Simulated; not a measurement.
## Magnetocrystalline anisotropy of BaMn2Bi2

Wanted: the anisotropy energy of BaMn2Bi2 on more than one mesh.

Program: an electronic-structure code. Level of theory: PBEsol; plane-wave spin-polarised DFT, collinear, default PAW files, self-consistent single point. Results are calculated unless marked as measured.

## (1) Starting point

It takes space group I4/mmm (No. 139, tetragonal). Conventional cell: a = 4.493 Å, b = 4.493 Å, c = 14.556 Å, α = 90.00°, β = 90.00°, γ = 90.00°. Nearest to Ba lie 8 Bi at 3.72 Å. Nearest to Mn lie 4 Bi at 2.82 Å. Nearest to Bi lie 4 Mn at 2.82 Å and 4 Ba at 3.72 Å. Farther neighbours are not listed.

## (2) The magnetic state

The anisotropy is taken about the antiferromagnetic state from the start «antiferro +−», the lowest with moments of 4 typed orders that finished; other orders were not tried. Wavevectors q are in fractions of the reciprocal vectors of the smallest cell of the crystal, not of the conventional one.

input.yaml reads:

```yaml
crystal:
  lattice:
    - [-2.2462852742, 2.2462852742, 7.2781801451]
    - [2.2462852742, -2.2462852742, 7.2781801451]
    - [2.2462852742, 2.2462852742, -7.2781801451]
  atoms:
    - { symbol: Ba, position: [0.0, 0.0, 0.0] }
    - { symbol: Mn, position: [0.25, 0.75, 0.5], spin: 3.5 }
    - { symbol: Mn, position: [0.75, 0.25, 0.5], spin: -3.5 }
    - { symbol: Bi, position: [0.366788, 0.366788, 0.0] }
    - { symbol: Bi, position: [0.633212, 0.633212, 0.0] }
magnetization:
  spin_polarized: true
kpoints:
  mp_grid: { grid: [12, 12, 12] }
hamiltonian:
  xc: pbesol
scf:
  occupations: { method: fermi_dirac, width: 0.1 }
  lower_state_search: "off"
checkpoint:
  write: ground.run
  compress: false
  write_wavefunctions: false
  write_every: 100000
```

The run is started by

```sh
$ dft run input.yaml --threads 4 --pin off --max-ram 8192MiB --backend cpu --events-out ev --progress --plain --runs-dir out
```

Numbers of over 12 decimals in the logs are rounded to 6 here.

The log of the run:

```text
basis.fft_grid_basis auto: the FFT boxes are laid along the combinations [[1, 0, 1], [0, 1, 1], [0, 0, 1]] of the cell's own vectors, 4.493, 4.493 and 7.941 Å long. The dense box has 32×32×54 points. Along the cell's own vectors, as sized, it would have 54×54×54, 2.85 times as many. Of the 8 symmetry operations that the crystal satisfies within crystal.symmetry.tolerance (time reversal apart; of a slab, those that ke [...]
Engine: dft, aarch64-unknown-linux-gnu
Pseudopotentials: kind: paw
Pseudopotential: Ba, paw, valence charge 10, recommended cutoff 420 eV (normal), Ba.paw
Pseudopotential: Mn, paw, valence charge 15, recommended cutoff 420 eV (normal), Mn.paw
Pseudopotential: Bi, paw, valence charge 15, recommended cutoff 420 eV (normal), Bi.paw
Functional definition: PBEsol
  exchange = pbesol_x
  correlation = pbesol_c
Crystal: 5 atoms, lattice volume = 146.897 Å³
Basis set: ecut = 420 eV, 2873 PW (Γ), FFT grids on a1+a3, a2+a3, a3
Bands: 47, of which v1, the nominal top of the filled ones, is band 35 counted from 1 (34 counted from 0)
Symmetry: 8 space group operations
Space group: I-4m2 (ITA 119), of the structure as read, at distance tolerance 5.3e-5 Å
Magnetic group: BNS 139.538 (UNI 1198), of the structure as read, at distance tolerance 5.3e-5 Å
k-points: 163 of 1728 (time reversal used)
Non-local potential: Ba, projectors of the file, l = 0: 3, l = 1: 2, l = 2: 2, l = 3: 2
Non-local potential: Mn, projectors of the file, l = 0: 3, l = 1: 2, l = 2: 3, l = 3: 1
Non-local potential: Bi, projectors of the file, l = 0: 2, l = 1: 2, l = 2: 2, l = 3: 2
PAW form: soft (Blöchl's): semilocal exchange-correlation on the pseudo side does not see the compensation charge
PAW frozen core: Ba, regenerated for the run's functional, and the local potential with it (the file was generated under x = pbe(κ = 0.804, μ = 0.219515), c = pbe(β = 0.066725))
PAW frozen core: Mn, regenerated for the run's functional, and the local potential with it (the file was generated under x = pbe(κ = 0.804, μ = 0.219515), c = pbe(β = 0.066725))
PAW frozen core: Bi, regenerated for the run's functional, and the local potential with it (the file was generated under x = pbe(κ = 0.804, μ = 0.219515), c = pbe(β = 0.066725))
PAW one-centre angular grid: Ba, 194 points (default); XC on 64 Gauss nodes
PAW one-centre angular grid: Mn, 590 points (default); XC on 64 Gauss nodes
PAW one-centre angular grid: Bi, 590 points (default); XC on 64 Gauss nodes
Initial density: superposition of atomic densities (chi_scale 0.1, normalization cell, long waves kept (reshape's long-wave potential 0.02 eV rms))
Starting moments: Σ|m| = 7 μB on 2 of 5 sites
Starting magnetic order: antiferromagnet; an inversion exchanges its spin sublattices: spin-degenerate at every k-point
Initial wavefunctions: pseudopotential atomic-orbital guess
Functional: x = pbesol(κ = 0.804, μ = 0.123457), c = pbesol(β = 0.046)
SCF iter   1: F=—  HF=-38086.760323 eV  |F-HF|=—  |Δ(HF+E_count)|=         —  Δρ=4.72e-2 (↑4.72e-2 ↓4.72e-2)  dr2=1.80e1  dr2_m=1.90e-2  M=-0.000 μB ∫|m|=6.855 μB  β_m=0.30  ethr=3.10e-3  ⟨swp⟩=10.8  Hψ=77780  notcnv=0  defer=70
preconditioner: auto → Kerker (q_TF=auto, 2.411 Å⁻¹)  [metal: Δε(μ)=0.009 eV  Ē_g=13.261 eV  σ=0.100 eV  W_gap=0.02  n_scr=32 (ndim 8)  ℏωp=22.1 eV  f_vac=0.000  D(μ)=3.62/eV (n_scr^D=24)]
spin=Collinear: Kerker preconditioning applied to the charge; magnetization (m = ρ↑ − ρ↓) channel mixes plain (no charge-response kernel on spin).
SCF iter   2: F=—  HF=-38085.302377 eV  |F-HF|=—  |Δ(HF+E_count)|=    1.46e0  Δρ=2.59e-2 (↑2.59e-2 ↓2.59e-2)  dr2=3.65e0  dr2_m=3.67e-1  M=-0.000 μB ∫|m|=8.109 μB  β_m=0.30  ethr=3.10e-3  ⟨swp⟩=3.7  Hψ=34939  notcnv=0  defer=426
Mixer restart at iter 2: flushing history
[...]
SCF iter   6: F=—  HF=-38084.763728 eV  |F-HF|=—  |Δ(HF+E_count)|=   1.65e-2  Δρ=1.15e-3 (↑8.59e-4 ↓1.15e-3)  dr2=1.71e-2  dr2_m=2.24e-4  M=-0.002 μB ∫|m|=8.583 μB  β_m=0.70  ethr=2.10e-4  ⟨swp⟩=3.6  Hψ=29950  notcnv=0  defer=112
SCF iter   7: F=—  HF=-38084.763862 eV  |F-HF|=—  |Δ(HF+E_count)|=   1.34e-4  Δρ=2.00e-3 (↑2.00e-3 ↓1.35e-3)  dr2=2.02e-2  dr2_m=2.33e-4  M=0.006 μB ∫|m|=8.568 μB  β_m=0.53  ethr=2.45e-5  ⟨swp⟩=2.0  Hψ=23679  notcnv=0  defer=126
SCF iter   8: F=—  HF=-38084.762114 eV  |F-HF|=—  |Δ(HF+E_count)|=   1.75e-3  Δρ=6.02e-4 (↑2.82e-4 ↓6.02e-4)  dr2=2.01e-3  dr2_m=9.43e-5  M=-0.001 μB ∫|m|=8.561 μB  β_m=0.69  ethr=2.45e-5  ⟨swp⟩=2.0  Hψ=20213  notcnv=0  defer=126
SCF iter   9: F=—  HF=-38084.761865 eV  |F-HF|=—  |Δ(HF+E_count)|=   2.49e-4  Δρ=9.69e-5 (↑9.69e-5 ↓9.27e-5)  dr2=8.28e-5  dr2_m=1.08e-6  M=-0.000 μB ∫|m|=8.549 μB  β_m=0.81  ethr=2.87e-6  ⟨swp⟩=2.1  Hψ=21759  notcnv=0  defer=126
SCF iter  10: F=—  HF=-38084.761869 eV  |F-HF|=—  |Δ(HF+E_count)|=   4.01e-6  Δρ=7.18e-5 (↑6.73e-5 ↓7.18e-5)  dr2=2.75e-5  dr2_m=7.12e-8  M=-0.000 μB ∫|m|=8.552 μB  β_m=0.91  ethr=1.18e-7  ⟨swp⟩=2.0  Hψ=24525  notcnv=0  defer=122
SCF iter  11: F=—  HF=-38084.761868 eV  |F-HF|=—  |Δ(HF+E_count)|=   9.99e-7  Δρ=2.64e-5 (↑2.25e-5 ↓2.64e-5)  dr2=4.12e-6  dr2_m=3.46e-8  M=0.000 μB ∫|m|=8.551 μB  β_m=0.95  ethr=3.93e-8  ⟨swp⟩=2.3  Hψ=23416  notcnv=0  defer=122
SCF iter  12: F=—  HF=-38084.761868 eV  |F-HF|=—  |Δ(HF+E_count)|=   1.89e-7  Δρ=1.03e-5 (↑9.63e-6 ↓1.03e-5)  dr2=8.00e-7  dr2_m=2.47e-9  M=0.000 μB ∫|m|=8.551 μB  β_m=0.98  ethr=5.89e-9  ⟨swp⟩=1.4  Hψ=15265  notcnv=0  defer=123
iter 13 met the thresholds in force, and the SCF goes on: an eigenvalue changes by 0.56 meV, over its tolerance of 0.50 meV (output.eigenvalues, Limitations)
SCF iter  13: F=-38084.761868 eV  HF=-38084.761868 eV  |F-HF|=1.60e-8  |Δ(HF+E_count)|=   5.85e-8  Δρ=1.60e-6 (↑1.60e-6 ↓1.18e-6)  dr2=2.91e-8  dr2_m=4.92e-10  M=-0.000 μB ∫|m|=8.551 μB  β_m=0.99  ethr=1.43e-10  ⟨swp⟩=2.2  Hψ=47143  notcnv=0
iter 14 met the thresholds in force, and the SCF goes on: an eigenvalue changes by 1.05 meV, over its tolerance of 0.50 meV (output.eigenvalues, Limitations)
SCF iter  14: F=-38084.761868 eV  HF=-38084.761868 eV  |F-HF|=4.34e-8  |Δ(HF+E_count)|=   2.91e-9  Δρ=2.55e-6 (↑2.44e-6 ↓2.55e-6)  dr2=4.57e-8  dr2_m=1.72e-10  M=0.000 μB ∫|m|=8.551 μB  β_m=1.00  ethr=4.16e-11  ⟨swp⟩=1.7  Hψ=39116  notcnv=0
Mixer restart at iter 14: flushing history
SCF iter  15: F=-38084.761866 eV  HF=-38084.761868 eV  |F-HF|=2.69e-6  |Δ(HF+E_count)|=   2.93e-7  Δρ=1.74e-5 (↑1.59e-5 ↓1.74e-5)  dr2=2.80e-6  dr2_m=1.94e-8  M=-0.000 μB ∫|m|=8.551 μB  β_m=1.00  ethr=4.16e-11  ⟨swp⟩=3.0  Hψ=30480  notcnv=0  defer=135  κ⁻¹=1.0e0(r=1)
SCF iter  16: F=-38084.761868 eV  HF=-38084.761868 eV  |F-HF|=4.71e-9  |Δ(HF+E_count)|=   2.97e-7  Δρ=9.49e-7 (↑7.29e-7 ↓9.49e-7)  dr2=5.25e-9  dr2_m=1.50e-10  M=0.000 μB ∫|m|=8.551 μB  ethr=4.16e-11  ⟨swp⟩=2.0  Hψ=47512  notcnv=0
SCF 1 converged in 16 iterations: F = -38084.761868 eV  dr2 = 5.25e-9
[...]
SCF converged after 16 iterations
an eigenvalue changed by more than its tolerance at an iteration that met the thresholds in force, so the SCF went on 2 times, its first undamped step at iteration 14: the last check found none over its tolerance
Magnetization: 0.0000 μB (35.0000 up, 35.0000 down)
Absolute magnetization: 8.5555 μB (∫|ρ↑−ρ↓|, with the PAW one-centre terms)
Spin contamination: 4.2650 ħ² per cell (⟨S²⟩ above its minimum at these occupations)
Per-site moments (μB) at R_I (Å): [(-3.921607156465854e-7, 1.535234), (3.888598, 1.162037), (-3.888593, 1.162037), (-7.549950326342183e-7, 1.162037), (-7.549950332221907e-7, 1.162037)]
Free energy (F): -38084.761868 eV
Harris-Foulkes:  -38084.761868 eV  (|F-HF|=4.71e-9)
Internal energy: -38084.732795 eV  (E = F + TS)
E sigma→0 (E₀):  -38084.747332 eV
Entropy (-TS):   -0.029072 eV (-5.814 meV/atom)
Fermi energy:    10.259044 eV
--- Per-component energies (eV) ---
  E_band       = -856.447489
  E_kinetic    = 1377.465292
  E_local      = -9554.048147  (includes V_loc(G=0)·N_el)
  E_nonlocal   = 1680.653218
  E_hartree    = 3785.142453
  E_xc         = -686.528201
  E_vxc        = -705.810677  (∫ρ·V_xc dr)
  E_paw        = -28712.739847  (= ΣΔE_a)
  E_vpaw       = -1224.990558  (= ΣTr[D̂ρ^β])
  E_aug_tail   = -0.000954  (compensation charges beyond the density's cutoff)
  E_ewald      = -5975.346849
  E_core_change = 0.670238  (= ΣΔE_core)
  E_smearing   = -0.029072  (= −TS)
  E_closure    = 0.000000  (closes the sum)
  Σ components = -38084.761868   (vs F -38084.761868, Δ=0.00e0)
```

It took 2 min on 4 threads of Arm Neoverse V1, shared host; peak memory 1.6 GiB.

Site moment by atom:

| atom | site moment (μB) |
| --- | --- |
| Ba1 | 0.00 |
| Mn2 | 3.89 |
| Mn3 | -3.89 |
| Bi4 | 0.00 |
| Bi5 | 0.00 |

## (3) Anisotropy on a 8×8×8 mesh

Without spin–orbit coupling the computed energy does not depend on the moments' direction. This run adds it in second variation and turns the moments along several directions.

input.yaml, the sections that differ from step 2:

```yaml
crystal:
  lattice:
    - [-2.2462852742, 2.2462852742, 7.2781801451]
    - [2.2462852742, -2.2462852742, 7.2781801451]
    - [2.2462852742, 2.2462852742, -7.2781801451]
  atoms:
    - { symbol: Ba, position: [0.0, 0.0, 0.0] }
    - { symbol: Mn, position: [0.25, 0.75, 0.5], spin: 3.9 }
    - { symbol: Mn, position: [0.75, 0.25, 0.5], spin: -3.9 }
    - { symbol: Bi, position: [0.366788, 0.366788, 0.0] }
    - { symbol: Bi, position: [0.633212, 0.633212, 0.0] }
output:
  eigenstates:
    nscf_kmesh: { grid: [8, 8, 8] }
    top_band: c70
    magnetocrystalline_anisotropy: {}
checkpoint:
  read: ground.run
# magnetization, kpoints, hamiltonian, scf: as in step 2
```

The log of the run:

```text
Warning: checkpoint.read: spin seed differs: saved …, current …; the loaded state replaces the seed-built initial guess (but the starting_ns of a DFT+U solve that opens without the state's occupation matrices), so the run may converge into the producing seed's basin, or, where the symmetry group that follows from this deck's starting moments and starting_ns does not hold the saved magnetisation, lose that magnetisation at its first build. Where atoms have moved since the state was saved, this difference can also decide whether moments are moved with them. A self-consistent run of this deck without the state starts from its starting moments and, under a DFT+U term, its starting_ns
[...]
Crystal: 5 atoms, lattice volume = 146.897 Å³
Basis set: ecut = 420 eV, 2873 PW (Γ), FFT grids on a1+a3, a2+a3, a3
Bands: 47, of which v1, the nominal top of the filled ones, is band 35 counted from 1 (34 counted from 0)
Symmetry: 8 space group operations
[...]
k-points: 163 of 1728 (time reversal used)
[...]
Starting moments: Σ|m| = 7.8 μB on 2 of 5 sites; this step starts from the density that it was given
[...]
iter 1 solved again at ethr=5.23e-6 eV; its pass at ethr=3.10e-3 eV (dr2=3.66e-3 eV) is discarded
SCF iter   1: F=—  HF=-38084.761866 eV  |F-HF|=—  |Δ(HF+E_count)|=         —  Δρ=3.52e-6 (↑3.52e-6 ↓3.45e-6)  dr2=1.57e-7  dr2_m=1.73e-10  M=0.000 μB ∫|m|=8.551 μB  β_m=0.30  ethr=5.23e-6  ⟨swp⟩=2.9  Hψ=105937  notcnv=0
eigensolver tolerance schedule: the retry pair's looser diagonalisation over-reported the residual by 23287.34 of it (diagonalisation noise at an unbounded share of the residual, at the tolerance the schedule requests for it); recorded, not acted on — ethr = c·dr2/N_el stays at c = 1.0e-1
[...]
SCF iter   2: F=—  HF=-38084.761868 eV  |F-HF|=—  |Δ(HF+E_count)|=   2.27e-6  Δρ=1.86e-6 (↑1.86e-6 ↓1.85e-6)  dr2=2.52e-8  dr2_m=6.98e-11  M=-0.000 μB ∫|m|=8.551 μB  β_m=0.26  ethr=1.43e-10  ⟨swp⟩=6.1  Hψ=88971  notcnv=0
SCF iter   3: F=-38084.761868 eV  HF=-38084.761868 eV  |F-HF|=5.57e-9  |Δ(HF+E_count)|=   3.18e-9  Δρ=8.08e-7 (↑8.08e-7 ↓7.67e-7)  dr2=6.67e-9  dr2_m=1.06e-11  M=0.000 μB ∫|m|=8.551 μB  ethr=3.60e-11  ⟨swp⟩=1.9  Hψ=36709  notcnv=0
SCF 1 converged in 3 iterations: F = -38084.761868 eV  dr2 = 6.67e-9
[...]
NSCF: frozen V_eff on 59 k-points
Magnetocrystalline anisotropy: 0 of 59 k-points coupled
Magnetocrystalline anisotropy: 59 of 59 k-points coupled
SCF converged after 3 iterations
Magnetization: 0.0000 μB (35.0000 up, 35.0000 down)
Absolute magnetization: 8.5555 μB (∫|ρ↑−ρ↓|, with the PAW one-centre terms)
[...]
Per-site moments (μB) at R_I (Å): [(-8.487185047375095e-8, 1.535234), (3.888588, 1.162037), (-3.888587, 1.162037), (8.307708537125974e-9, 1.162037), (8.307709335068212e-9, 1.162037)]
Free energy (F): -38084.761868 eV
[...]
Internal energy: -38084.732794 eV  (E = F + TS)
E sigma→0 (E₀):  -38084.747331 eV
Entropy (-TS):   -0.029074 eV (-5.815 meV/atom)
Fermi energy:    10.259048 eV
[...]
--- Band table (eV; the first three rows and the last of 326) ---
  k-point 0 ↑: bands = [... 31 lower, 8.6388, 9.9368, 9.9368, 10.1829, 10.5733, 10.6990, 11.3001, 11.3087, ... 8 higher]
  k-point 1 ↑: bands = [... 31 lower, 8.5993, 9.5356, 9.6366, 10.1755, 10.7787, 10.7882, 11.3076, 11.5086, ... 8 higher]
  k-point 2 ↑: bands = [... 31 lower, 8.4460, 9.0402, 9.1817, 10.1524, 10.8103, 10.9763, 11.3259, 11.4848, ... 8 higher]
  k-point 162 ↓: bands = [... 31 lower, 8.7162, 8.7162, 9.9333, 9.9333, 10.3684, 10.4498, 11.3096, 11.4748, ... 8 higher]
```

It took 3.2 min on 4 threads; peak memory 1.6 GiB.

Read from the output:

```yaml
free_energy: -38084.7619 eV
gap_by_band_count: 0.1554 eV
symmetry_operations: 8
final_state: antiferromagnetic
kernel_scale: 1.022
goldstone_residual: 0.009886
uniaxial_constants_k1_k2: 1.063, -0.01102 meV
k1_k2_by_tetrahedra: 1.367, 0.02405 meV
```

Force theorem, second variation; meV a cell from the first direction. Anisotropy, by row:

| x | y | z | energy (meV) | energy tetrahedra (meV) | beyond first order (meV) | spread (meV) | spread tetrahedra (meV) | on atom Ba1 (meV) | on atom Mn2 (meV) | on atom Mn3 (meV) | on atom Bi4 (meV) | on atom Bi5 (meV) |
| --- | --- | --- | --- | --- | --- | --- | --- | --- | --- | --- | --- | --- |
| 0 | 0 | 1 | 0 | 0 | 0.002746 | 0 | 0 | 0 | 0 | 0 | 0 | 0 |
| -0.7071 | 0.7071 | 0 | 1.037 | 1.372 | 0.007864 | 1.708 | 1.609 | -0.1662 | 0.1814 | 0.1814 | 0.1185 | 0.1185 |
| -1 | 0 | 0 | 1.066 | 1.409 | 0.004986 | 1.553 | 1.498 | -0.1664 | 0.1837 | 0.1837 | 0.1444 | 0.1444 |
| -0.5 | 0.5 | 0.7071 | 0.5249 | 0.6847 | 0.004423 | 1.063 | 1.01 | -0.08307 | 0.09073 | 0.09073 | 0.06422 | 0.06422 |

Energies count from the first direction. The columns «spread» are the scatter between sub-meshes. A cell here is the cell of the run, with 5 atoms. «Beyond first order» is the run's estimate of what its approximation leaves out. The last columns give the parts found on single atoms, which need not add up to the whole.

The directions spread over 1.07 meV a cell, the easiest of those tried, (0.00, 0.00, 1.00), lying 0° from the conventional c axis. The largest of the run's measures of uncertainty (scatter between sub-meshes where computed, gap between the sums, terms beyond first order) is 1.71 meV.

## (4) Anisotropy on a 14×14×14 mesh

Differences of this size are sensitive to the sampling, so the pass is repeated on another mesh.

Edit input.yaml of step 3 so:

```diff
@@ -22,3 +22,3 @@
   eigenstates:
-    nscf_kmesh: { grid: [8, 8, 8] }
+    nscf_kmesh: { grid: [14, 14, 14] }
     top_band: c70
```

The log of the run:

```text
[...]
Crystal: 5 atoms, lattice volume = 146.897 Å³
Basis set: ecut = 420 eV, 2873 PW (Γ), FFT grids on a1+a3, a2+a3, a3
Bands: 47, of which v1, the nominal top of the filled ones, is band 35 counted from 1 (34 counted from 0)
Symmetry: 8 space group operations
[...]
k-points: 163 of 1728 (time reversal used)
[...]
SCF iter   3: F=-38084.761868 eV  HF=-38084.761868 eV  |F-HF|=5.57e-9  |Δ(HF+E_count)|=   3.18e-9  Δρ=8.08e-7 (↑8.08e-7 ↓7.67e-7)  dr2=6.67e-9  dr2_m=1.06e-11  M=0.000 μB ∫|m|=8.551 μB  ethr=3.60e-11  ⟨swp⟩=1.9  Hψ=36709  notcnv=0
SCF 1 converged in 3 iterations: F = -38084.761868 eV  dr2 = 6.67e-9
[...]
Magnetocrystalline anisotropy: 0 of 244 k-points coupled
Magnetocrystalline anisotropy: 64 of 244 k-points coupled
[...]
Magnetocrystalline anisotropy: 244 of 244 k-points coupled
SCF converged after 3 iterations
Magnetization: 0.0000 μB (35.0000 up, 35.0000 down)
Absolute magnetization: 8.5555 μB (∫|ρ↑−ρ↓|, with the PAW one-centre terms)
[...]
Per-site moments (μB) at R_I (Å): [(-8.487185047375095e-8, 1.535234), (3.888588, 1.162037), (-3.888587, 1.162037), (8.307708537125974e-9, 1.162037), (8.307709335068212e-9, 1.162037)]
Free energy (F): -38084.761868 eV
[...]
Internal energy: -38084.732794 eV  (E = F + TS)
E sigma→0 (E₀):  -38084.747331 eV
Entropy (-TS):   -0.029074 eV (-5.815 meV/atom)
Fermi energy:    10.259048 eV
[...]
--- Band table (eV; the first three rows and the last of 326) ---
  k-point 0 ↑: bands = [... 31 lower, 8.6388, 9.9368, 9.9368, 10.1829, 10.5733, 10.6990, 11.3001, 11.3087, ... 8 higher]
  k-point 1 ↑: bands = [... 31 lower, 8.5993, 9.5356, 9.6366, 10.1755, 10.7787, 10.7882, 11.3076, 11.5086, ... 8 higher]
  k-point 2 ↑: bands = [... 31 lower, 8.4460, 9.0402, 9.1817, 10.1524, 10.8103, 10.9763, 11.3259, 11.4848, ... 8 higher]
  k-point 162 ↓: bands = [... 31 lower, 8.7162, 8.7162, 9.9333, 9.9333, 10.3684, 10.4498, 11.3096, 11.4748, ... 8 higher]
```

Elapsed: 7.3 min, on 4 threads; peak memory 3.1 GiB.

This step gave:

```yaml
free_energy: -38084.7619 eV
gap_by_band_count: 0.1554 eV
symmetry_operations: 8
final_state: antiferromagnetic
kernel_scale: 1.022
goldstone_residual: 0.009885
uniaxial_constants_k1_k2: 1.056, 0.004540 meV
k1_k2_by_tetrahedra: 1.186, 0.01912 meV
```

(Part 1 of 2 ends here.)

[Logs and program files are shortened in this print: banners, set-up blocks, solver, clock and traceback lines can be left out without a mark of their own.]

[Logs are printed without paths, hosts, clocks, repeated set-up lines and the standing remarks that a program may print on its own settings, such as how far it seeks lower states.]

[Hosts, paths, dates, database ids (printed as entryN), source tags and the programs' standing remarks are cut or masked in the printed files.]

[Where a cell is said to come from a database of computed structures, the database is the Materials Project.]
